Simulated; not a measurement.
## Hf_i (6-fold void) (+2) in a 96-atom cell of HfO2 (P2_1/c)

One charge state (+2) of a self-interstitial in HfO2 (P2_1/c), run in a cell of 96 host atoms with 1 Hf put in.

Main program and level: unnamed code; plane-wave PAW DFT, r2SCAN; relaxation and single points of a defect supercell at fixed charge in a uniform background.

### 1. The structure

The cell holds 97 atoms: 33 Hf and 64 O. Its edges and angles: a = 10.229 Å, b = 10.363 Å, c = 10.593 Å, α = 90.0°, β = 99.5°, γ = 90.0°. It derives from HfO2 (space group P2_1/c). Nearest the centre at fractional (0.435, 0.235, 0.483): Hf97 at 0.00 Å, O11 at 2.00 Å, Hf15 at 2.02 Å, O19 at 2.02 Å, O60 at 2.04 Å, O22 at 2.13 Å, O69 at 2.21 Å, O5 at 2.58 Å. The cell carries charge +2.

The host's dielectric constants go in as inputs: principal values (4.68, 5.06, 5.10) for the electrons alone, principal values (15.30, 19.46, 21.76) with the ions, computed on the host (DFPT, PBEsol, on the r2SCAN cell), and a cell off the functional's own equilibrium shifts the ionic part.

The cell's shortest repeat is 10.2 Å.

### 2. Geometry, r2SCAN

Each atom starts 0.05 Å or so off its site in a random direction. Forces are taken at one point at (¼, ¼, ¼). The cell holds 2 electrons fewer than the neutral one, with a uniform background that keeps it neutral on the whole.

qp2.relax/input.yaml reads:

```yaml
crystal:
  lattice:
    - [5.11472524, 0.0, 0.00439096]
    - [0.0, 5.18131434, 0.0]
    - [-0.8752188, 0.0, 5.22383757]
  atoms:
    - { symbol: Hf, position: [0.27617734, 0.45817284, 0.70826142] }
    - { symbol: Hf, position: [0.72382266, 0.95817284, 0.79173858] }
    - { symbol: Hf, position: [0.72382266, 0.54182716, 0.29173858] }
    - { symbol: Hf, position: [0.27617734, 0.04182716, 0.20826142] }
    - { symbol: O, position: [0.44799697, 0.74237157, 0.97842192] }
    - { symbol: O, position: [0.55200303, 0.24237157, 0.52157808] }
    - { symbol: O, position: [0.55200303, 0.25762843, 0.02157808] }
    - { symbol: O, position: [0.44799697, 0.75762843, 0.47842192] }
    - { symbol: O, position: [0.06994267, 0.33347536, 0.34426322] }
    - { symbol: O, position: [0.93005733, 0.83347536, 0.15573678] }
    - { symbol: O, position: [0.93005733, 0.66652464, 0.65573678] }
    - { symbol: O, position: [0.06994267, 0.16652464, 0.84426322] }
  supercell: [2, 2, 2]
  defects:
    - { interstitial: { symbol: Hf, position: [0.434648, 0.235182, 0.483403] } }
total_charge: 2
basis:
  ecutwfc: 500
  xc_grid: 2
hamiltonian:
  xc: r2scan
  pseudopotentials: { kind: paw, paw: { folder: soft_1 } }
kpoints:
  mp_grid: { grid: [1, 1, 1], shift: [0.25, 0.25, 0.25] }
scf:
  occupations: { method: fixed }
  max_iter: 100
output:
  forces: true
  charged_corrections:
    epsilon: [[5.04, 0.0, 0.14], [0.0, 5.06, 0.0], [0.14, 0.0, 4.74]]
    static_epsilon: [[21.35, 0.0, 1.58], [0.0, 19.46, 0.0], [1.58, 0.0, 15.71]]
relax:
  f_tol: 0.02
  max_steps: 80
  random_displacement: { amplitude: 0.05, seed: 8992 }
checkpoint:
  write: "../qp2.relax.run"
  compress: false
  write_wavefunctions: true
  write_every: 100000
```

Run with:

```console
dft run input.yaml --threads 32 --pin off --max-ram 56524MiB --backend cuda --events-out ev --progress --plain --runs-dir out --max-vram 78GiB
```

The program printed:

```text
Engine: dft, aarch64-unknown-linux-gnu
[...]
Pseudopotential: Hf, paw, valence charge 26, recommended cutoff 500 eV (meta_gga), soft_1/Hf.paw
Pseudopotential: O, paw, valence charge 6, recommended cutoff 500 eV (meta_gga), soft_1/O.paw
Functional definition: r2SCAN
[...]
Crystal: 97 atoms, lattice volume = 1107.655 Å³
Basis set: ecut = 500 eV, 28081 PW (Γ), exchange–correlation on 150×160×160 points (8 copies of the dense FFT grid, shifted against one another)
Bands: 744, of which v1, the nominal top of the filled ones, is band 620 counted from 1 (619 counted from 0)
[...]
k-points: 1
[...]
Functional: x = r2scan, c = r2scan; τ floored in thin density (d = 2e-4 eV/Å³)
[...]
SCF iter   2: F=—  HF=-555827.281744 eV  |F-HF|=—  |Δ(HF+E_count)|=    2.60e1  Δρ=5.62e-2  dr2=4.02e1  dr2_τ=8.98e0  ethr=3.10e-3  ⟨swp⟩=4.0  Hψ=1873  notcnv=0  defer=117
[...]
SCF iter  12: F=-555820.127211 eV  HF=-555820.127212 eV  |F-HF|=1.09e-6  |Δ(HF+E_count)|=   2.17e-6  Δρ=1.74e-5  dr2=3.26e-6  dr2_τ=2.60e-7  ethr=8.06e-10  ⟨swp⟩=5.0  Hψ=3228  notcnv=0
SCF 1 converged in 12 iterations: F = -555820.127211 eV  dr2 = 3.26e-6
[...]
relax step   1: F+E_penalty+E_count = -555820.12721074 eV  Δ(F+E_penalty+E_count) = +0.000e0 eV  max|allowed force component| = 2.272e1 eV/Å  Δτ_max = 0.0000 Å  (12 SCF iters, dr2 threshold 1.00e-5 eV [...]
[...]
SCF 2 converged in 7 iterations: F = -555826.666147 eV  dr2 = 6.52e-5
[...]
SCF 9 converged in 7 iterations: F = -555831.102354 eV  dr2 = 4.95e-8
relax step   9: F+E_penalty+E_count = -555831.10235357 eV  Δ(F+E_penalty+E_count) = -5.781e-4 eV  max|allowed force component| = 1.416e-2 eV/Å  Δτ_max = 0.0054 Å  (7 SCF iters, accepted)
[...]
SCF 10 converged in 2 iterations: F = -555831.102354 eV  dr2 = 1.30e-8
[...]
SCF converged after 2 iterations
[...]
```

It took 14 s on 1 × NVIDIA GB200 with 32 threads of Arm Neoverse V2, shared host; peak memory 2.5 GiB.

Step by step:

```tsv
step	energy less that of the first step (eV)	largest force component (eV/Å)
1	0.0000	22.7227
2	-6.5389	7.1398
3	-10.4131	1.2168
4	-10.8060	0.5445
5	-10.8695	0.5008
6	-10.9103	0.5297
7	-10.9688	0.1327
8	-10.9746	0.0307
9	-10.9751	0.0142
```

The atoms that moved most (Å, from the sites as typed, ahead of the random displacement, the mean shift of all atoms taken out):

```tsv
atom	dx	dy	dz	length
O6	0.242	0.250	0.351	0.494
Hf15	-0.241	0.002	0.322	0.402
O11	0.147	0.222	-0.078	0.278
Hf49	0.184	0.006	-0.179	0.257
O20	-0.152	0.086	0.101	0.202
O5	0.133	-0.110	0.016	0.173
O19	0.037	-0.109	0.127	0.171
Hf2	-0.023	0.164	-0.034	0.169
```

The largest force component ends at 0.0142 eV/Å, within the tolerance of 0.02 eV/Å. The energy fell by 10.98 eV, counted from the randomly displaced start.

Neighbours of Hf97 at the end:

```tsv
atom	distance (Å)
O11	2.108
O60	2.110
O22	2.113
O69	2.141
O19	2.178
O6	2.350
O5	2.496
Hf15	2.559
```

### 3. Single point

Defect states can disperse in a cell of this size, so the energy is taken again at a 2×2×2 shifted mesh, on the relaxed structure. This run also reports how far each state near the gap is spread.

The sampling is now a 2×2×2 shifted mesh.

qp2.point/input.yaml reads:

```yaml
crystal:
  checkpoint: "../qp2.relax.run"
  host: checkpoint
total_charge: 2
basis:
  ecutwfc: 500
  xc_grid: 2
hamiltonian:
  xc: r2scan
  pseudopotentials: { kind: paw, paw: { folder: soft_1 } }
kpoints:
  mp_grid: { grid: [2, 2, 2], shift: [0.5, 0.5, 0.5] }
scf:
  occupations: { method: fermi_dirac, width: 0.01 }
  max_iter: 100
output:
  forces: true
  eigenvalues: true
  charged_corrections:
    epsilon: [[5.04, 0.0, 0.14], [0.0, 5.06, 0.0], [0.14, 0.0, 4.74]]
    static_epsilon: [[21.35, 0.0, 1.58], [0.0, 19.46, 0.0], [1.58, 0.0, 15.71]]
    defect_position: [0.434648, 0.235182, 0.483403]
  eigenstates: { localisation: true }
  populations: true
  band_densities: [{ bands: [v1, v1] }, { bands: [c1, c1] }]
  write_density: true
  write_potential: true
  volumetric_format: npy
checkpoint:
  read: "../qp2.relax.run"
  write: "../qp2.point.run"
  compress: false
  write_wavefunctions: false
  write_every: 100000
```

The program printed:

```text
crystal.checkpoint: the structure is that of <dir>, a `relax` run, at its step 9: its result, under r2scan at a charge of 2 e; 97 atoms read, 0 with a starting moment; crystal.structure_sha256 for thi [...]
[...]
Crystal: 97 atoms, lattice volume = 1107.655 Å³
Basis set: ecut = 500 eV, 28081 PW (Γ), exchange–correlation on 150×160×160 points (8 copies of the dense FFT grid, shifted against one another)
Bands: 744, of which v1, the nominal top of the filled ones, is band 620 counted from 1 (619 counted from 0)
[...]
k-points: 4 of 8 (time reversal used)
[...]
SCF iter   4: F=—  HF=-555831.095416 eV  |F-HF|=—  |Δ(HF+E_count)|=   1.54e-8  Δρ=3.62e-6  dr2=1.43e-7  dr2_τ=1.11e-8  ethr=7.64e-11  ⟨swp⟩=2.5  Hψ=5449  notcnv=0
SCF iter   5: F=-555831.095416 eV  HF=-555831.095416 eV  |F-HF|=7.92e-9  |Δ(HF+E_count)|=   2.85e-8  Δρ=1.64e-6  dr2=2.76e-8  dr2_τ=2.58e-9  ethr=8.06e-12  ⟨swp⟩=10.0  Hψ=26548  notcnv=0
SCF 1 converged in 5 iterations: F = -555831.095416 eV  dr2 = 2.76e-8
[...]
SCF converged after 5 iterations
Free energy (F): -555831.095416 eV
[...]
Fermi energy:    16.726254 eV
[...]
--- Löwdin populations: 97 sites ---
[...]
spilling = 0.002633 (of n_electrons = 1240.000000)
--- Band densities, each state counted as filled ---
[...]
```

Run time: 8.3 s. Hardware: 1 × NVIDIA GB200 with 32 threads; peak memory 3.8 GiB.

Under r2SCAN at a 2×2×2 shifted mesh the largest force component on this structure is 0.01 eV/Å.

From eigenstates.tsv, first k-point; energies on the run's zero. The participation number counts the atoms that a state is spread over, of 97; bands count from 0.

```tsv
spin	band	energy (eV)	occupation	participation	largest share on	share
both	614	12.551	2.00	39.4	O47	0.07
both	615	12.605	2.00	51.5	O48	0.05
both	616	12.646	2.00	33.7	O93	0.07
both	617	12.824	2.00	29.5	O81	0.07
both	618	12.852	2.00	33.9	O48	0.05
both	619	16.253	2.00	7.7	Hf97	0.29
both	620	17.198	0.00	9.9	Hf97	0.25
both	621	17.823	0.00	46.9	Hf49	0.06
both	622	17.864	0.00	59.5	Hf13	0.04
both	623	17.987	0.00	55.3	Hf26	0.05
both	624	18.085	0.00	53.5	Hf26	0.05
```

Under r2SCAN at the first k-point of a 2×2×2 shifted mesh, the highest filled state is spread over 8 of 97 atoms, and the lowest empty one, 0.95 eV above it, is spread over 10 of 97 atoms.

From the caveats of place-levels on the r2SCAN run of this state at a 2×2×2 shifted mesh, each cut to its opening words:

- charge +2: it parts from the run at its places by a charge that spreads by about 2.6 Å along one vector (1.7 Å or more is wide), by its potential at epsilon [[5.04, 0, [...]
- charge +2: its displacements don't fall off away from the defect: farther atoms stand 0.029 Å off the host's places

### 4. What came out

```yaml
charge: +2
total_moment: none, the run has no spin polarisation
energy_gained_in_the_first_finished_relaxation_of_this_state_as_set_up: 10.98 eV, from the start as set up
largest_displacement_from_the_places_given_at_the_start: 0.49 Å
neighbours_of_hf97: O 2.11, O 2.11, O 2.11, O 2.14, O 2.18, O 2.35 Å
highest_filled_state_at_the_first_k_point: spread over 8 of 97 atoms
lowest_empty_state_at_the_first_k_point: 0.95 eV above it, spread over 10 of 97 atoms
```

At charge +2 the cell relaxes by 10.98 eV from its start (a figure that depends in part on that start) in its first finished relaxation; after the last one (r2SCAN) atoms stand up to 0.49 Å from the places given at the start; at the first k-point the highest filled state is spread over 8 of 97 atoms and the lowest empty one lies 0.95 eV above it. place-levels (r2SCAN) holds charge +2 at 0 μB (lowest) and 2 μB (0.05 eV over the lowest), and puts (+3/+2) at 3.23 eV and (+2/+1) at 3.54 eV above the valence top, with a gap of 4.60 eV. The energy fell by 10.975 eV from the randomly displaced start; against the sites as typed, O6 ends farthest off, by 0.49 Å, once the mean shift is taken out. Against a neutral run at the same places, place-levels reads the difference in charge as wide (2.58 Å where it is widest against the cell, wide from 1.75 Å); the carrier so read can be that of either run. Keep in mind: r2SCAN makes the gap too small and tends to spread out bound carriers; spin–orbit coupling, which can matter with heavy atoms, is left out.

[Logs are printed without paths, hosts, clocks, repeated set-up lines and the standing remarks that a program may print on its own settings, such as how far it seeks lower states.]

[Hosts, paths, dates, database ids (printed as entryN), source tags and the programs' standing remarks are cut or masked in the printed files.]

[A defect's name tells the site on which it was built; relaxed atoms can leave that site.]

[For some hosts the program warned that the k-mesh of the response run may be too coarse for force constants and the static dielectric constant; such warnings are not shown here.]
